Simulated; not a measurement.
# CaWO4 (C2/c): the host for defect calculations, part 2 of 3

Aim: the runs on the perfect crystal CaWO4 (C2/c) that a defect calculation needs first.

Plane-wave PAW DFT, LDA; relaxation of the host's cell and atoms; PAW set soft_1 (the session's first sound run).

So far: The structure; Host cell relaxation.

**3. Dielectric tensors of the host**

The response to a uniform electric field gives the electronic dielectric tensor.

This step: plane-wave PAW DFPT, PBEsol; dielectric tensors, Born charges and zone-centre modes of the host; PAW set soft_1.

File eps/input.yaml:

```yaml
crystal:
  lattice:
    - [3.5957385835, -5.5020994291, -0.0077791043]
    - [3.5957385835, 5.5020994291, -0.0077791043]
    - [-3.5080536913, 0.0, 3.6926760511]
  atoms:
    - { symbol: Ca, position: [0.6262354619, 0.3737645381, 0.25] }
    - { symbol: Ca, position: [0.3737645381, 0.6262354619, 0.75] }
    - { symbol: W, position: [0.1183950208, 0.8816049792, 0.25] }
    - { symbol: W, position: [0.8816049792, 0.1183950208, 0.75] }
    - { symbol: O, position: [0.94548608, 0.3683220218, 0.6668945124] }
    - { symbol: O, position: [0.6316779782, 0.05451392, 0.8331054876] }
    - { symbol: O, position: [0.05451392, 0.6316779782, 0.3331054876] }
    - { symbol: O, position: [0.3683220218, 0.94548608, 0.1668945124] }
    - { symbol: O, position: [0.2747473796, 0.2060116049, 0.6607408981] }
    - { symbol: O, position: [0.7939883951, 0.7252526204, 0.8392591019] }
    - { symbol: O, position: [0.7252526204, 0.7939883951, 0.3392591019] }
    - { symbol: O, position: [0.2060116049, 0.2747473796, 0.1607408981] }
basis:
  ecutwfc: 420
hamiltonian:
  xc: pbesol
  pseudopotentials: { kind: paw, paw: { folder: soft_1 }, xc_functional: pbe }
kpoints:
  mp_grid: { grid: [5, 5, 7] }
scf:
  occupations: { method: fixed }
  max_iter: 100
phonons:
  method: dfpt
  dielectric: true
  rigid_motions: translations
```

Launch:

```bash
$ dft run input.yaml --threads 4 --pin off --max-ram 15073MiB --backend cpu --events-out ev --progress --plain --runs-dir out
```

Numbers of over 12 decimals in the logs are rounded to 6 here.

The log of the run:

```text
[...]
Crystal: 12 atoms, lattice volume = 145.812 Å³
Basis set: ecut = 420 eV, 2867 PW (Γ), exchange–correlation on 90×90×72 points (8 copies of the dense FFT grid, shifted against one another)
Bands: 60, of which v1, the nominal top of the filled ones, is band 48 counted from 1 (47 counted from 0)
Symmetry: 4 space group operations
k-points: 88 of 175 (irreducible under 1 space group operation, time reversal used)
[...]
SCF iter   1: F=—  HF=-28610.217127 eV  |F-HF|=—  |Δ(HF+E_count)|=         —  Δρ=1.05e-1  dr2=3.27e1  ethr=3.10e-3  ⟨swp⟩=6.4  Hψ=23483  notcnv=0  defer=787
[...]
SCF iter  13: F=-28601.263209 eV  HF=-28601.263209 eV  |F-HF|=1.46e-11  |Δ(HF+E_count)|=  2.91e-11  Δρ=6.93e-8  dr2=9.21e-12  ethr=1.00e-12  ⟨swp⟩=6.0  Hψ=21836  notcnv=0
SCF 1 converged in 13 iterations: F = -28601.263209 eV  dr2 = 9.21e-12
[...]
NSCF: frozen V_eff on 11 k-points
DFPT response loops at Γ: preconditioner auto → Resta (q_TF=auto, 2.545 Å⁻¹)  ε∞=3.9 (no band partly filled); β = 1.00, the filter's whole step (`scf.mixing.beta` (0.50) is not read by the response loops at its default; [...]
SCF converged after 13 iterations
Free energy (F): -28601.263209 eV
[...]
Internal energy: -28601.263209 eV  (E = F + TS)
E sigma→0 (E₀):  -28601.263209 eV
Fermi energy:    8.143386 eV
[...]
--- Band table (eV; the first three rows and the last of 88) ---
[...]
[... further k-points left out ...]
--- Phonons (Γ-DFPT): 12 representative perturbations + reference, on 88 of 175 k-points (Σ response iterations 48) ---
  k mesh reduced under 1 symmetry operation, with k and −k counted as one. Each operation leaves every solved perturbation unchanged. A smaller set is not considered because the run solves the response to a homogeneous field
  ASR residual: 7.227e-5 → 0.000e0 eV/Å²; symmetrization residual: 5.684e-6 eV/Å²
  ASR residual per site (eV/Å²): 7.23e-5 7.23e-5 1.68e-5 1.68e-5 1.05e-5 1.05e-5 1.05e-5 1.05e-5 4.61e-6 4.61e-6 4.61e-6 4.61e-6
  Γ frequencies (cm⁻¹): 0.00 0.00 0.00 75.44 102.86 109.19 137.69 141.17 173.37 201.90 211.95 215.67 221.87 222.63 238.11 243.90 263.13 293.16 311.59 316.21 326.33 330.91 340.68 407.15 411.83 423.99 440.47 463.62 777.75 784.76 792.48 810.54 819.97 834.78 [...]
  ε∞ (high-frequency dielectric tensor):
        4.049608     0.000000    -0.091257
        0.000000     4.135849    -0.000000
       -0.091256    -0.000000     4.053805
  ε⁰ (static dielectric tensor: ions relaxed, cell fixed):
       16.901533    -0.000000    -3.915392
       -0.000000    10.503478    -0.000000
       -3.915392    -0.000000    13.536967
  ε⁰ − ε∞ (ionic part):
       12.851925    -0.000000    -3.824136
       -0.000000     6.367628    -0.000000
       -3.824136    -0.000000     9.483162
  softest optical mode at Γ: 75.44 cm⁻¹; the repairs (sum rule, projections) moved no ω² at Γ by more than (2.00 cm⁻¹)²
  Born effective charges Z* (e; rows j = field, columns β = displacement):
    site 0:
         2.97661    0.00000   -0.15051
         0.00000    2.63255   -0.00000
         0.23961   -0.00000    2.94020
    site 1:
         2.97661    0.00000   -0.15051
         0.00000    2.63255   -0.00000
         0.23961   -0.00000    2.94020
    site 2:
         4.72846    0.00000   -0.02234
         0.00000    5.22772   -0.00000
        -0.65221   -0.00000    4.67458
    site 3:
         4.72846    0.00000   -0.02234
         0.00000    5.22772   -0.00000
        -0.65221   -0.00000    4.67458
    site 4:
        -2.55654   -0.97001    0.22176
        -0.99635   -2.02495    0.25219
         0.30304    0.05199   -1.13964
    site 5:
        -2.55654    0.97001    0.22176
         0.99635   -2.02495   -0.25219
         0.30304   -0.05199   -1.13964
    site 6:
        -2.55654   -0.97001    0.22176
        -0.99635   -2.02495    0.25219
         0.30304    0.05199   -1.13964
    site 7:
        -2.55654    0.97001    0.22176
         0.99635   -2.02495   -0.25219
         0.30304   -0.05199   -1.13964
    site 8:
        -1.29600    0.12694   -0.13534
        -0.09306   -1.90518   -0.90455
        -0.09674   -0.95229   -2.66775
    site 9:
        -1.29600   -0.12694   -0.13534
         0.09306   -1.90518    0.90455
        -0.09674    0.95229   -2.66775
    site 10:
        -1.29600    0.12694   -0.13534
[...]
site 11:
[...]
Z* charge neutrality: 1.454e-5 e pre-enforcement
  k-mesh period / interband length: 28.2 Å / 1.08 Å = 26.10 at k = (0.0000, 0.0000, 0.0000), direct gap 4.046 eV — 14 or more, which is no proof of convergence
  optical modes at Γ without the LO–TO term, one row a degenerate level:
      ω (cm⁻¹)  modes    IR ((D/Å)²/amu)
[...]
optical modes at Γ + LO–TO along q̂ = [1.0000, 0.0000, 0.0000]:
      ω (cm⁻¹)  modes    IR ((D/Å)²/amu)
[...]
optical modes at Γ + LO–TO along q̂ = [0.0000, 1.0000, 0.0000]:
      ω (cm⁻¹)  modes    IR ((D/Å)²/amu)
[...]
optical modes at Γ + LO–TO along q̂ = [0.0000, 0.0000, 1.0000]:
      ω (cm⁻¹)  modes    IR ((D/Å)²/amu)
[...]
411.83      1             0.0000
        423.99      1             0.0000
        440.47      1             5.0352
        463.62      1             0.8210
        784.76      1            45.6559
        792.48      1             0.0000
        810.30      1            43.8125
        819.97      1             0.0000
        834.78      1             0.0000
        893.65      1            58.6102
        916.71      1             0.0000
        923.79      1             0.6876
```

Run time: 10 min. Hardware: 4 threads of Arm Neoverse V2, shared host; peak memory 3.1 GiB.

Electronic dielectric tensor:

```
 4.05  0.00 -0.09
 0.00  4.14  0.00
-0.09  0.00  4.05
```

Static dielectric tensor:

```
16.90  0.00 -3.92
 0.00 10.50  0.00
-3.92  0.00 13.54
```

The principal values of the electronic dielectric tensor are 3.96, 4.14 and 4.14. The principal values of the static dielectric tensor are 10.50, 10.96 and 19.48.

**4. Primitive cell on a dense mesh**

A dense mesh gives the host's converged energy, against which the supercell's sampling is tested.

This step: plane-wave PAW DFT, LDA; single point of the host's primitive cell on a dense mesh; PAW set soft_1.

dense/input.yaml, as its differences from eps/input.yaml of step 3:

```diff
@@ -20,13 +20,10 @@
   ecutwfc: 420
+  xc_grid: 2
 hamiltonian:
-  xc: pbesol
+  xc: lda
   pseudopotentials: { kind: paw, paw: { folder: soft_1 }, xc_functional: pbe }
 kpoints:
-  mp_grid: { grid: [5, 5, 7] }
+  mp_grid: { grid: [6, 6, 7] }
 scf:
-  occupations: { method: fixed }
-  max_iter: 100
-phonons:
-  method: dfpt
-  dielectric: true
-  rigid_motions: translations
+  occupations: { method: fermi_dirac, width: 0.01 }
+  max_iter: 80
```

The log of the run:

```text
[...]
Crystal: 12 atoms, lattice volume = 145.812 Å³
Basis set: ecut = 420 eV, 2867 PW (Γ), exchange–correlation on 90×90×72 points (8 copies of the dense FFT grid, shifted against one another)
Bands: 60, of which v1, the nominal top of the filled ones, is band 48 counted from 1 (47 counted from 0)
Symmetry: 4 space group operations
[...]
k-points: 76 of 252
[...]
SCF iter   1: F=—  HF=-28270.369585 eV  |F-HF|=—  |Δ(HF+E_count)|=         —  Δρ=1.05e-1  dr2=3.33e1  ethr=3.10e-3  ⟨swp⟩=9.6  Hψ=22501  notcnv=0  defer=9
[...]
SCF iter   9: F=-28261.046185 eV  HF=-28261.046185 eV  |F-HF|=7.76e-8  |Δ(HF+E_count)|=   6.38e-8  Δρ=6.98e-6  dr2=9.02e-8  ethr=1.52e-10  ⟨swp⟩=13.0  Hψ=15844  notcnv=0
SCF 1 converged in 9 iterations: F = -28261.046185 eV  dr2 = 9.02e-8
[...]
SCF converged after 9 iterations
Free energy (F): -28261.046185 eV
[...]
Internal energy: -28261.046185 eV  (E = F + TS)
E sigma→0 (E₀):  -28261.046185 eV
Fermi energy:    9.881253 eV
[...]
```

Wall time 10 s (4 threads); peak memory 0.75 GiB.

**5. Self-consistent run**

This step: plane-wave PAW DFT, LDA; single point of the defect-free supercell, a test of its k-points; PAW set soft_1.

System of this step: CaWO4 (C2/c). It takes space group C2/c (No. 15, monoclinic). The conventional cell has a = 7.191 Å, b = 11.004 Å, c = 5.093 Å, α = 90.00°, β = 133.66°, γ = 90.00°. Nearest to Ca lie 8 O at 2.38 to 2.40 Å. Nearest to W lie 4 O at 1.78 to 1.80 Å. O has 1 W at 1.78 Å and 2 Ca at 2.38 to 2.39 Å nearest. Nearest to O lie 1 W at 1.80 Å and 2 Ca at 2.38 to 2.40 Å. Farther neighbours and most contacts between anions are not listed.

File pristine.sampling/input.yaml:

```yaml
crystal:
  lattice:
    - [3.5957385835, -5.5020994291, -0.0077791043]
    - [3.5957385835, 5.5020994291, -0.0077791043]
    - [-7.0161073825, 0.0, 7.3853521022]
  atoms:
    - { symbol: Ca, position: [0.6262354619, 0.3737645381, 0.125] }
    - { symbol: Ca, position: [0.3737645381, 0.6262354619, 0.375] }
    - { symbol: W, position: [0.1183950208, 0.8816049792, 0.125] }
    - { symbol: W, position: [0.8816049792, 0.1183950208, 0.375] }
    - { symbol: O, position: [0.94548608, 0.3683220218, 0.3334472562] }
    - { symbol: O, position: [0.6316779782, 0.05451392, 0.4165527438] }
    - { symbol: O, position: [0.05451392, 0.6316779782, 0.1665527438] }
    - { symbol: O, position: [0.3683220218, 0.94548608, 0.0834472562] }
    - { symbol: O, position: [0.2747473796, 0.2060116049, 0.330370449] }
    - { symbol: O, position: [0.7939883951, 0.7252526204, 0.419629551] }
    - { symbol: O, position: [0.7252526204, 0.7939883951, 0.169629551] }
    - { symbol: O, position: [0.2060116049, 0.2747473796, 0.080370449] }
    - { symbol: Ca, position: [0.6262354619, 0.3737645381, 0.625] }
    - { symbol: Ca, position: [0.3737645381, 0.6262354619, 0.875] }
    - { symbol: W, position: [0.1183950208, 0.8816049792, 0.625] }
    - { symbol: W, position: [0.8816049792, 0.1183950208, 0.875] }
    - { symbol: O, position: [0.94548608, 0.3683220218, 0.8334472562] }
    - { symbol: O, position: [0.6316779782, 0.05451392, 0.9165527438] }
    - { symbol: O, position: [0.05451392, 0.6316779782, 0.6665527438] }
    - { symbol: O, position: [0.3683220218, 0.94548608, 0.5834472562] }
    - { symbol: O, position: [0.2747473796, 0.2060116049, 0.830370449] }
    - { symbol: O, position: [0.7939883951, 0.7252526204, 0.919629551] }
    - { symbol: O, position: [0.7252526204, 0.7939883951, 0.669629551] }
    - { symbol: O, position: [0.2060116049, 0.2747473796, 0.580370449] }
basis:
  ecutwfc: 420
  xc_grid: 2
hamiltonian:
  xc: lda
  pseudopotentials: { kind: paw, paw: { folder: soft_1 }, xc_functional: pbe }
kpoints:
  mp_grid: { grid: [1, 1, 1] }
scf:
  occupations: { method: fermi_dirac, width: 0.01 }
  max_iter: 80
```

The log of the run:

```text
[...]
Crystal: 24 atoms, lattice volume = 291.625 Å³
Basis set: ecut = 420 eV, 5693 PW (Γ), exchange–correlation on 90×90×144 points (8 copies of the dense FFT grid, shifted against one another)
Bands: 120, of which v1, the nominal top of the filled ones, is band 96 counted from 1 (95 counted from 0)
Symmetry: 8 space group operations
[...]
k-points: 1
[...]
SCF iter   1: F=—  HF=-56540.331236 eV  |F-HF|=—  |Δ(HF+E_count)|=         —  Δρ=1.05e-1  dr2=6.69e1  ethr=3.10e-3  ⟨swp⟩=9.0  Hψ=581  notcnv=0  defer=1
[...]
SCF iter   9: F=-56521.591842 eV  HF=-56521.591842 eV  |F-HF|=4.46e-8  |Δ(HF+E_count)|=   2.26e-8  Δρ=5.62e-6  dr2=6.65e-8  ethr=1.52e-10  ⟨swp⟩=3.0  Hψ=225  notcnv=0
SCF 1 converged in 9 iterations: F = -56521.591842 eV  dr2 = 6.65e-8
[...]
SCF converged after 9 iterations
Free energy (F): -56521.591842 eV
[...]
Internal energy: -56521.591842 eV  (E = F + TS)
E sigma→0 (E₀):  -56521.591842 eV
Fermi energy:    9.893337 eV
[...]
```

Elapsed: 1 s, on 4 threads; peak memory 0.38 GiB.

This step gave:

| Property | Result |
| --- | --- |
| energy over dense mesh | 0.02086 eV/atom |

[end of part 2 of 3]

[Logs are printed without paths, hosts, clocks, repeated set-up lines and the standing remarks that a program may print on its own settings, such as how far it seeks lower states.]

[Hosts, paths, dates, database ids (printed as entryN), source tags and the programs' standing remarks are cut or masked in the printed files.]

[Runs of the host that timed out are not shown.]

[For some hosts the program warned that the k-mesh of the response run may be too coarse for force constants and the static dielectric constant; such warnings are not always shown.]
